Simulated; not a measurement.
**CuNi3: parallel and opposed starts**

Wanted: the moments of CuNi3 and the energy of each order that was tried.

Program: an electronic-structure code. Level of theory: PBEsol; plane-wave spin-polarised DFT, collinear, PAW, self-consistent single point; PAW set soft_1. Results are calculated unless marked as measured.

**1. Starting point**

It takes space group I4/mmm (No. 139, tetragonal). Conventional cell: a = 3.512 Å, b = 3.512 Å, c = 6.938 Å, α = 90.00°, β = 90.00°, γ = 90.00°. Nearest to Cu lie 12 Ni at 2.47 to 2.48 Å. Nearest to Ni lie 8 Ni at 2.47 to 2.48 Å and 4 Cu at 2.47 Å. Nearest to Ni lie 8 Ni at 2.47 Å and 4 Cu at 2.48 Å. Farther neighbours are not listed.

**2. Start 1: ferro +++**

The first start has every moment pointing the same way.

File input.yaml:

```yaml
crystal:
  lattice:
    - [-1.75621184, 1.75621184, 3.46917857]
    - [1.75621184, -1.75621184, 3.46917857]
    - [1.75621184, 1.75621184, -3.46917857]
  atoms:
    - { symbol: Cu, position: [0.0, 0.0, 0.0] }
    - { symbol: Ni, position: [0.75, 0.25, 0.5], spin: 1.0 }
    - { symbol: Ni, position: [0.25, 0.75, 0.5], spin: 1.0 }
    - { symbol: Ni, position: [0.5, 0.5, 0.0], spin: 1.0 }
magnetization:
  spin_polarized: true
kpoints:
  mp_grid: { grid: [16, 16, 16] }
hamiltonian:
  xc: pbesol
  pseudopotentials: { kind: paw, paw: { folder: soft_1 }, xc_functional: pbe }
scf:
  occupations: { method: fermi_dirac, width: 0.1 }
  lower_state_search: "off"
checkpoint:
  write: ground.run
  compress: false
  write_wavefunctions: false
  write_every: 100000
```

Run with:

```
$ dft run input.yaml --threads 4 --pin off --max-ram 8192MiB --backend cpu --events-out ev --progress --plain --runs-dir out
```

Numbers of over 12 decimals in the logs are rounded to 6 here.

What it wrote:

```text
Engine: dft, aarch64-unknown-linux-gnu
Pseudopotentials: kind: paw
Pseudopotential: Cu, paw, valence charge 19, recommended cutoff 420 eV (normal), soft_1/Cu.paw
Pseudopotential: Ni, paw, valence charge 18, recommended cutoff 420 eV (normal), soft_1/Ni.paw
Functional definition: PBEsol
  exchange = pbesol_x
  correlation = pbesol_c
Crystal: 4 atoms, lattice volume = 42.800 Å³
Basis set: ecut = 420 eV, 819 PW (Γ)
Bands: 46, of which v1, the nominal top of the filled ones, is band 37 counted from 1 (36 counted from 0)
Symmetry: 16 space group operations
Space group: I4/mmm (ITA 139), of the structure as read, at distance tolerance 3.5e-5 Å
Magnetic group: BNS 139.531 (UNI 1191), of the structure as read, at distance tolerance 3.5e-5 Å
k-points: 349 of 4096
Non-local potential: Cu, projectors of the file, l = 0: 3, l = 1: 2, l = 2: 3, l = 3: 1
Non-local potential: Ni, projectors of the file, l = 0: 3, l = 1: 2, l = 2: 3, l = 3: 1
PAW form: soft (Blöchl's): semilocal exchange-correlation on the pseudo side does not see the compensation charge
PAW frozen core: Cu, regenerated for the run's functional, and the local potential with it (the file was generated under x = pbe(κ = 0.804, μ = 0.219515), c = pbe(β = 0.066725))
PAW frozen core: Ni, regenerated for the run's functional, and the local potential with it (the file was generated under x = pbe(κ = 0.804, μ = 0.219515), c = pbe(β = 0.066725))
PAW one-centre angular grid: Cu, 590 points (default); XC on 64 Gauss nodes
PAW one-centre angular grid: Ni, 590 points (default); XC on 64 Gauss nodes
Initial density: superposition of atomic densities (chi_scale 0.1, normalization cell)
Starting moments: Σ|m| = 3 μB on 3 of 4 sites
Initial wavefunctions: pseudopotential atomic-orbital guess
Functional: x = pbesol(κ = 0.804, μ = 0.123457), c = pbesol(β = 0.046)
SCF iter   1: F=—  HF=-24013.714498 eV  |F-HF|=—  |Δ(HF+E_count)|=         —  Δρ=4.60e-1 (↑3.47e-1 ↓4.60e-1)  dr2=2.15e2  dr2_m=4.52e0  M=0.622 μB ∫|m|=0.708 μB  β_m=0.30  ethr=3.10e-3  ⟨swp⟩=4.9  Hψ=100621  notcnv=0  defer=328
preconditioner: auto → Kerker (q_TF=auto, 2.982 Å⁻¹)  [metal: Δε(μ)=0.000 eV  Ē_g=10.450 eV  σ=0.100 eV  W_gap=0.00  n_scr=14 (ndim 8)  ℏωp=36.3 eV  f_vac=0.000  D(μ)=7.66/eV (n_scr^D=130)]
spin=Collinear: Kerker preconditioning applied to the charge; magnetization (m = ρ↑ − ρ↓) channel mixes plain (no charge-response kernel on spin).
SCF iter   2: F=—  HF=-24015.900699 eV  |F-HF|=—  |Δ(HF+E_count)|=    2.19e0  Δρ=2.27e-1 (↑2.13e-1 ↓2.27e-1)  dr2=4.28e1  dr2_m=5.27e-2  M=1.958 μB ∫|m|=2.069 μB  β_m=0.30  ethr=3.10e-3  ⟨swp⟩=4.0  Hψ=118016  notcnv=0  defer=1361
SCF iter   3: F=—  HF=-24004.350231 eV  |F-HF|=—  |Δ(HF+E_count)|=    1.16e1  Δρ=7.84e-2 (↑7.54e-2 ↓7.84e-2)  dr2=4.60e0  dr2_m=2.74e-2  M=1.754 μB ∫|m|=1.907 μB  β_m=0.30  ethr=3.10e-3  ⟨swp⟩=4.0  Hψ=89036  notcnv=0  defer=1425
SCF iter   4: F=—  HF=-24003.518943 eV  |F-HF|=—  |Δ(HF+E_count)|=   8.31e-1  Δρ=1.80e-2 (↑1.80e-2 ↓1.46e-2)  dr2=1.32e-1  dr2_m=5.55e-2  M=1.615 μB ∫|m|=1.788 μB  β_m=0.30  ethr=3.10e-3  ⟨swp⟩=2.0  Hψ=68266  notcnv=0  defer=1605
SCF iter   5: F=—  HF=-24003.657021 eV  |F-HF|=—  |Δ(HF+E_count)|=   1.38e-1  Δρ=1.82e-2 (↑9.94e-3 ↓1.82e-2)  dr2=2.02e-1  dr2_m=4.23e-2  M=1.574 μB ∫|m|=1.760 μB  β_m=0.30  ethr=1.81e-4  ⟨swp⟩=2.0  Hψ=67708  notcnv=0  defer=1642
SCF iter   6: F=—  HF=-24003.666066 eV  |F-HF|=—  |Δ(HF+E_count)|=   9.05e-3  Δρ=9.07e-3 (↑6.59e-3 ↓9.07e-3)  dr2=2.61e-2  dr2_m=1.99e-2  M=1.558 μB ∫|m|=1.753 μB  β_m=0.30  ethr=1.81e-4  ⟨swp⟩=2.0  Hψ=33465  notcnv=0  defer=1642
SCF iter   7: F=—  HF=-24003.706947 eV  |F-HF|=—  |Δ(HF+E_count)|=   4.09e-2  Δρ=1.40e-2 (↑1.30e-2 ↓1.40e-2)  dr2=1.86e-1  dr2_m=6.32e-3  M=1.567 μB ∫|m|=1.769 μB  β_m=1.00  ethr=3.58e-5  ⟨swp⟩=2.0  Hψ=58236  notcnv=0  defer=1644
SCF iter   8: F=—  HF=-24003.693551 eV  |F-HF|=—  |Δ(HF+E_count)|=   1.34e-2  Δρ=9.33e-3 (↑9.33e-3 ↓8.46e-3)  dr2=8.89e-2  dr2_m=2.47e-4  M=1.540 μB ∫|m|=1.765 μB  β_m=0.30  ethr=3.58e-5  ⟨swp⟩=1.0  Hψ=37605  notcnv=0  defer=1635
SCF iter   9: F=—  HF=-24003.676733 eV  |F-HF|=—  |Δ(HF+E_count)|=   1.68e-2  Δρ=4.22e-3 (↑1.68e-3 ↓4.22e-3)  dr2=6.09e-3  dr2_m=2.18e-3  M=1.516 μB ∫|m|=1.739 μB  β_m=0.30  ethr=3.58e-5  ⟨swp⟩=2.0  Hψ=44226  notcnv=0  defer=1635
Mixer restart at iter 9: flushing history
spin-set hold released at iteration 9 (site moments contracting): the magnetisation degrees of freedom join the quasi-Newton model from the next iteration; the mixer history was flushed
[...]
SCF iter  13: F=—  HF=-24003.677843 eV  |F-HF|=—  |Δ(HF+E_count)|=   1.13e-3  Δρ=1.04e-3 (↑1.04e-3 ↓8.32e-4)  dr2=1.46e-4  dr2_m=2.60e-4  M=1.459 μB ∫|m|=1.671 μB  β_m=0.52  ethr=6.96e-7  ⟨swp⟩=2.0  Hψ=57492  notcnv=0  defer=1635
SCF iter  14: F=—  HF=-24003.678344 eV  |F-HF|=—  |Δ(HF+E_count)|=   5.01e-4  Δρ=7.50e-4 (↑5.02e-4 ↓7.50e-4)  dr2=1.82e-4  dr2_m=6.29e-5  M=1.464 μB ∫|m|=1.675 μB  β_m=0.76  ethr=2.00e-7  ⟨swp⟩=2.0  Hψ=57271  notcnv=0  defer=1635
SCF iter  15: F=—  HF=-24003.678477 eV  |F-HF|=—  |Δ(HF+E_count)|=   1.33e-4  Δρ=6.43e-4 (↑6.43e-4 ↓4.48e-4)  dr2=2.90e-4  dr2_m=1.11e-5  M=1.465 μB ∫|m|=1.675 μB  β_m=0.88  ethr=2.00e-7  ⟨swp⟩=2.0  Hψ=56422  notcnv=0  defer=1635
SCF iter  16: F=—  HF=-24003.678445 eV  |F-HF|=—  |Δ(HF+E_count)|=   3.13e-5  Δρ=2.37e-4 (↑4.31e-5 ↓2.37e-4)  dr2=1.41e-5  dr2_m=5.71e-6  M=1.461 μB ∫|m|=1.670 μB  β_m=0.81  ethr=2.00e-7  ⟨swp⟩=2.1  Hψ=46093  notcnv=0  defer=1635
SCF iter  17: F=—  HF=-24003.678437 eV  |F-HF|=—  |Δ(HF+E_count)|=   8.46e-6  Δρ=7.08e-5 (↑2.94e-5 ↓7.08e-5)  dr2=1.79e-6  dr2_m=3.44e-7  M=1.460 μB ∫|m|=1.668 μB  β_m=0.91  ethr=1.93e-8  ⟨swp⟩=2.1  Hψ=42517  notcnv=0  defer=1635
SCF iter  18: F=—  HF=-24003.678437 eV  |F-HF|=—  |Δ(HF+E_count)|=   2.99e-7  Δρ=1.20e-5 (↑1.04e-5 ↓1.20e-5)  dr2=1.42e-7  dr2_m=1.18e-8  M=1.459 μB ∫|m|=1.667 μB  β_m=0.89  ethr=2.46e-9  ⟨swp⟩=1.9  Hψ=40502  notcnv=0  defer=1635
iter 19 met the thresholds in force, and the SCF goes on: an eigenvalue changes by 1.23 meV, over its tolerance of 0.50 meV (output.eigenvalues, Limitations)
SCF iter  19: F=-24003.678437 eV  HF=-24003.678437 eV  |F-HF|=5.67e-8  |Δ(HF+E_count)|=   6.24e-9  Δρ=8.18e-6 (↑5.45e-6 ↓8.18e-6)  dr2=5.89e-8  dr2_m=1.70e-9  M=1.459 μB ∫|m|=1.667 μB  β_m=0.80  ethr=1.37e-10  ⟨swp⟩=2.2  Hψ=60898  notcnv=0
SCF iter  20: F=-24003.678437 eV  HF=-24003.678437 eV  |F-HF|=2.66e-7  |Δ(HF+E_count)|=   1.90e-8  Δρ=1.77e-5 (↑1.13e-5 ↓1.77e-5)  dr2=2.43e-7  dr2_m=5.45e-9  M=1.459 μB ∫|m|=1.667 μB  β_m=0.51  ethr=8.07e-11  ⟨swp⟩=2.0  Hψ=56087  notcnv=0  defer=1635  recentre
SCF iter  21: F=-24003.678437 eV  HF=-24003.678437 eV  |F-HF|=1.38e-10  |Δ(HF+E_count)|=   2.45e-8  Δρ=6.94e-7 (↑6.94e-7 ↓6.04e-7)  dr2=4.61e-10  dr2_m=4.62e-11  M=1.459 μB ∫|m|=1.667 μB  ethr=8.07e-11  ⟨swp⟩=1.0  Hψ=87747  notcnv=0
SCF 1 converged in 21 iterations: F = -24003.678437 eV  dr2 = 4.61e-10
  greatest PAW one-centre occupation: 1.001 electrons in one spin orbital (limit 2), on the Ni atom at site 2 (counted from 0), in its partial waves of l = 1
SCF converged after 21 iterations
an eigenvalue changed by more than its tolerance at an iteration that met the thresholds in force, so the SCF went on 1 time: the last check found none over its tolerance
Magnetization: 1.4593 μB (37.2297 up, 35.7703 down)
Absolute magnetization: 1.6694 μB (∫|ρ↑−ρ↓|, with the PAW one-centre terms)
Spin contamination: 0.0175 ħ² per cell (⟨S²⟩ above its minimum at these occupations)
Per-site moments (μB) at R_I (Å): [(0.024801, 1.018222), (0.497323, 1.018222), (0.497323, 1.018222), (0.522006, 1.018222)]
Free energy (F): -24003.678437 eV
Harris-Foulkes:  -24003.678437 eV  (|F-HF|=1.38e-10)
Internal energy: -24003.505771 eV  (E = F + TS)
E sigma→0 (E₀):  -24003.592104 eV
Entropy (-TS):   -0.172666 eV (-43.166 meV/atom)
Fermi energy:    18.047850 eV
--- Per-component energies (eV) ---
  E_band       = -1182.360009
  E_kinetic    = 1284.539666
  E_local      = -12457.307974  (includes V_loc(G=0)·N_el)
  E_nonlocal   = 543.216775
  E_hartree    = 6249.702314
  E_xc         = -406.386091
  E_vxc        = -526.725656  (∫ρ·V_xc dr)
  E_paw        = -6642.091418  (= ΣΔE_a)
  E_vpaw       = -2525.489892  (= ΣTr[D̂ρ^β])
  E_aug_tail   = 0.003880  (compensation charges beyond the density's cutoff)
  E_ewald      = -12575.980995
  E_core_change = 0.798070  (= ΣΔE_core)
  E_smearing   = -0.172666  (= −TS)
  E_closure    = 0.000000  (closes the sum)
  Σ components = -24003.678437   (vs F -24003.678437, Δ=0.00e0)
```

Wall time 34 s (4 threads of Arm Neoverse V2, shared host); peak memory 1.1 GiB; 2.1 min of CPU time.

Site moment by atom:

```csv
atom,site moment (μB)
Cu1,0.025
Ni2,0.497
Ni3,0.497
Ni4,0.522
```

The run ends ferromagnetic, with moments up to 0.522 μB.

**3. Start 2: ferri ++−**

Now an order with opposed moments, at the same cutoff and smearing.

Edit input.yaml of step 2 so:

```diff
@@ -9,3 +9,3 @@
     - { symbol: Ni, position: [0.25, 0.75, 0.5], spin: 1.0 }
-    - { symbol: Ni, position: [0.5, 0.5, 0.0], spin: 1.0 }
+    - { symbol: Ni, position: [0.5, 0.5, 0.0], spin: -1.0 }
 magnetization:
```

What it wrote:

```text
[...]
Crystal: 4 atoms, lattice volume = 42.800 Å³
Basis set: ecut = 420 eV, 819 PW (Γ)
Bands: 46, of which v1, the nominal top of the filled ones, is band 37 counted from 1 (36 counted from 0)
[... 1 set-up line as in the run before ...]
[...]
k-points: 349 of 4096
[...]
Starting moments: Σ|m| = 3 μB on 3 of 4 sites
[...]
SCF iter   1: F=—  HF=-24013.741380 eV  |F-HF|=—  |Δ(HF+E_count)|=         —  Δρ=4.29e-1 (↑3.83e-1 ↓4.29e-1)  dr2=2.16e2  dr2_m=4.27e0  M=0.293 μB ∫|m|=0.592 μB  β_m=0.30  ethr=3.10e-3  ⟨swp⟩=4.8  Hψ=101131  notcnv=0  defer=366
[...]
SCF iter  25: F=-24003.678437 eV  HF=-24003.678437 eV  |F-HF|=1.95e-8  |Δ(HF+E_count)|=   2.68e-8  Δρ=5.25e-6 (↑2.47e-6 ↓5.25e-6)  dr2=2.04e-8  dr2_m=7.72e-10  M=1.459 μB ∫|m|=1.667 μB  ethr=1.37e-10  ⟨swp⟩=1.8  Hψ=68772  notcnv=0
SCF 1 converged in 25 iterations: F = -24003.678437 eV  dr2 = 2.04e-8
[...]
SCF converged after 25 iterations
Magnetization: 1.4593 μB (37.2297 up, 35.7703 down)
Absolute magnetization: 1.6694 μB (∫|ρ↑−ρ↓|, with the PAW one-centre terms)
[...]
Per-site moments (μB) at R_I (Å): [(0.024802, 1.018222), (0.497332, 1.018222), (0.497332, 1.018222), (0.521993, 1.018222)]
Free energy (F): -24003.678437 eV
[...]
Internal energy: -24003.505772 eV  (E = F + TS)
E sigma→0 (E₀):  -24003.592104 eV
Entropy (-TS):   -0.172665 eV (-43.166 meV/atom)
Fermi energy:    18.047848 eV
[...]
```

The job ended after 31 s (4 threads; peak memory 1.1 GiB).

Site moment by atom:

```csv
atom,site moment (μB)
Cu1,0.025
Ni2,0.497
Ni3,0.497
Ni4,0.522
```

The run ends ferromagnetic, with moments up to 0.522 μB; some typed moments turned over.

**4. Run 3 (antiferro q=(0,1/2,0) +−+−+−)**

Wavevectors q are in fractions of the reciprocal vectors of the first cell as typed.

The cell is doubled to 8 atoms to hold this order.

input.yaml, the sections that differ from step 3:

```yaml
crystal:
  lattice:
    - [-1.75621184, 1.75621184, 3.46917857]
    - [3.51242368, -3.51242368, 6.93835714]
    - [1.75621184, 1.75621184, -3.46917857]
  atoms:
    - { symbol: Cu, position: [0.0, 0.0, 0.0] }
    - { symbol: Cu, position: [0.0, 0.5, 0.0] }
    - { symbol: Ni, position: [0.75, 0.125, 0.5], spin: 1.0 }
    - { symbol: Ni, position: [0.75, 0.625, 0.5], spin: -1.0 }
    - { symbol: Ni, position: [0.25, 0.375, 0.5], spin: 1.0 }
    - { symbol: Ni, position: [0.25, 0.875, 0.5], spin: -1.0 }
    - { symbol: Ni, position: [0.5, 0.25, 0.0], spin: 1.0 }
    - { symbol: Ni, position: [0.5, 0.75, 0.0], spin: -1.0 }
kpoints:
  mp_grid: { grid: [16, 8, 16] }
# magnetization, hamiltonian, scf, checkpoint: as in step 3
```

What it wrote:

```text
[...]
Crystal: 8 atoms, lattice volume = 85.599 Å³
Basis set: ecut = 420 eV, 1653 PW (Γ)
Bands: 92, of which v1, the nominal top of the filled ones, is band 73 counted from 1 (72 counted from 0)
Symmetry: 4 space group operations
[...]
k-points: 554 of 2048
[...]
Starting moments: Σ|m| = 6 μB on 6 of 8 sites
[...]
Free energy (F): -48007.281319 eV
[...]
Internal energy: -48006.801427 eV  (E = F + TS)
E sigma→0 (E₀):  -48007.041373 eV
Entropy (-TS):   -0.479892 eV (-59.986 meV/atom)
Fermi energy:    17.968920 eV
[...]
[key lines of the parts left out:]
SCF converged after 30 iterations
Magnetization: 0.0000 μB (73.0000 up, 73.0000 down)
```

Elapsed: 2.9 min, on 4 threads; peak memory 4.2 GiB.

The site moment vanishes on all atoms.

The run ends non-magnetic by the rule used here (no moment over 0.15 μB; the largest is 0.000), 9.44 meV an atom above the first run in free energy.

**5. Order 4, typed as antiferro q=(1/2,1/2,1/2) +−−++−**

A self-consistent run from these starting moments shows which magnetic state they lead to.

The cell is doubled to 8 atoms to hold this order.

This run holds the same structure in another cell (a 4.267 → 8.533 Å, b 8.533 → 6.938 Å, c 4.267 → 3.512 Å, α 131.4 → 90.0°, β 131.4 → 65.7°, γ 71.2 → 35.6°).

input.yaml, the sections that differ from step 4:

```yaml
crystal:
  lattice:
    - [-3.51242368, 3.51242368, 6.93835714]
    - [0.0, 0.0, 6.93835714]
    - [0.0, 3.51242368, 0.0]
  atoms:
    - { symbol: Cu, position: [0.0, 0.0, 0.0] }
    - { symbol: Cu, position: [0.5, 0.0, 0.0] }
    - { symbol: Ni, position: [0.0, 0.25, 0.5], spin: 1.0 }
    - { symbol: Ni, position: [0.5, 0.25, 0.5], spin: -1.0 }
    - { symbol: Ni, position: [0.5, 0.75, 0.5], spin: -1.0 }
    - { symbol: Ni, position: [0.0, 0.75, 0.5], spin: 1.0 }
    - { symbol: Ni, position: [0.0, 0.5, 0.0], spin: 1.0 }
    - { symbol: Ni, position: [0.5, 0.5, 0.0], spin: -1.0 }
kpoints:
  mp_grid: { grid: [8, 16, 16] }
# magnetization, hamiltonian, scf, checkpoint: as in step 4
```

What it wrote:

```text
[...]
Free energy (F): -48007.281314 eV
[...]
Internal energy: -48006.801422 eV  (E = F + TS)
E sigma→0 (E₀):  -48007.041368 eV
Entropy (-TS):   -0.479891 eV (-59.986 meV/atom)
Fermi energy:    17.968911 eV
[...]
[key lines of the parts left out:]
SCF converged after 27 iterations
Magnetization: 0.0000 μB (73.0000 up, 73.0000 down)
```

Run time: 91 s. Hardware: 4 threads; peak memory 2.9 GiB; 6 min of CPU time.

The run ends non-magnetic by the rule used here (no moment over 0.15 μB; the largest is 0.000), 9.45 meV an atom above the first run in free energy.

**6. Start 5: antiferro q=(0,0,1/2) +−+−+−**

The density is converged from the given moments; the state reached depends on that start.

This order needs a doubled cell of 8 atoms.

This run holds the same structure in another cell (a 8.533 → 4.267 Å, b 6.938 → 4.267 Å, c 3.512 → 8.533 Å, α 90.0 → 131.4°, β 65.7 → 131.4°, γ 35.6 → 71.2°).

input.yaml, the sections that differ from step 5:

```yaml
crystal:
  lattice:
    - [-1.75621184, 1.75621184, 3.46917857]
    - [1.75621184, -1.75621184, 3.46917857]
    - [3.51242368, 3.51242368, -6.93835714]
  atoms:
    - { symbol: Cu, position: [0.0, 0.0, 0.0] }
    - { symbol: Cu, position: [0.0, 0.0, 0.5] }
    - { symbol: Ni, position: [0.75, 0.25, 0.25], spin: 1.0 }
    - { symbol: Ni, position: [0.75, 0.25, 0.75], spin: -1.0 }
    - { symbol: Ni, position: [0.25, 0.75, 0.25], spin: 1.0 }
    - { symbol: Ni, position: [0.25, 0.75, 0.75], spin: -1.0 }
    - { symbol: Ni, position: [0.5, 0.5, 0.0], spin: 1.0 }
    - { symbol: Ni, position: [0.5, 0.5, 0.5], spin: -1.0 }
kpoints:
  mp_grid: { grid: [16, 16, 8] }
# magnetization, hamiltonian, scf, checkpoint: as in step 5
```

What it wrote:

```text
[...]
Crystal: 8 atoms, lattice volume = 85.599 Å³
Basis set: ecut = 420 eV, 1659 PW (Γ)
Bands: 92, of which v1, the nominal top of the filled ones, is band 73 counted from 1 (72 counted from 0)
[... 1 set-up line as in the run before ...]
[...]
k-points: 333 of 2048 (time reversal used)
[...]
Starting moments: Σ|m| = 6 μB on 6 of 8 sites
[...]
Free energy (F): -48007.281319 eV
[...]
Internal energy: -48006.801428 eV  (E = F + TS)
E sigma→0 (E₀):  -48007.041373 eV
Entropy (-TS):   -0.479891 eV (-59.986 meV/atom)
Fermi energy:    17.968891 eV
[...]
[key lines of the parts left out:]
SCF converged after 28 iterations
Magnetization: 0.0000 μB (73.0000 up, 73.0000 down)
```

Wall time 3 min (4 threads); peak memory 2.7 GiB; 12 min of CPU time.

The run ends non-magnetic by the rule used here (no moment over 0.15 μB; the largest is 0.000), 9.44 meV an atom above the first run in free energy.

**7. The states side by side**

Lowest of the starts tried; no proof of the ground state; «order kept» is no where a typed moment turned over or fell under 0.15 μB. Ranking, by row:

```csv
typed order,final state,order kept,energy over the lowest (meV an atom),energy (meV a magnetic atom),largest moment (μB),net moment (μB a cell),atoms
ferro +++,ferromagnetic,yes,0,0,0.522,1.459,4
ferri ++-,ferromagnetic,no,0,0,0.522,1.459,4
"antiferro q=(0,1/2,0) +-+-+-",non-magnetic,no,9.444,12.59,0,0,8
"antiferro q=(0,0,1/2) +-+-+-",non-magnetic,no,9.444,12.59,0,0,8
"antiferro q=(1/2,1/2,1/2) +--++-",non-magnetic,no,9.445,12.59,0,0,8
```

**8. Outcome**

| Quantity | Value |
| --- | --- |
| lowest state found | ferromagnetic (typed ferro +++) |
| largest site moment in that state | 0.522 μB |
| net moment a cell in that state | 1.46 μB |
| next state | non-magnetic, 12.6 meV a magnetic atom higher |

Of the runs that finished, the ferromagnetic state from the start «ferro +++» lies lowest, with moments up to 0.522 μB, 13 meV a magnetic atom below the next, a non-magnetic state. That difference is the free energy gained by forming the moments at this smearing; at zero width it is larger. 4 of 5 starts lost or turned typed moments, so their energies belong to the state reached, not the one typed. These are free energies at a smearing of 0.1 eV; extrapolated to zero width the step to the next state is 23.8 meV a magnetic atom.

**Limits.** Only free energies at a smearing of 0.1 eV are compared; with states at the Fermi level the differences shift at zero width. Only 2 distinct collinear end states were compared; further patterns, canted and longer-period orders are not in the ranking. The cell is a computed entry of a database, at its computed volume; whether it is the phase that this substance takes at low temperature was not checked, so the results belong to this structure alone. The program's own search for lower states was off in the run that this rests on.

[Logs and program files are shortened in this print: banners, set-up blocks, solver, clock and traceback lines can be left out without a mark of their own.]

[Logs are printed without paths, hosts, clocks, repeated set-up lines and the standing remarks that a program may print on its own settings, such as how far it seeks lower states.]

[Hosts, paths, dates, database ids (printed as entryN), source tags and the programs' standing remarks are cut or masked in the printed files.]

[Where a cell is said to come from a database of computed structures, the database is the Materials Project.]
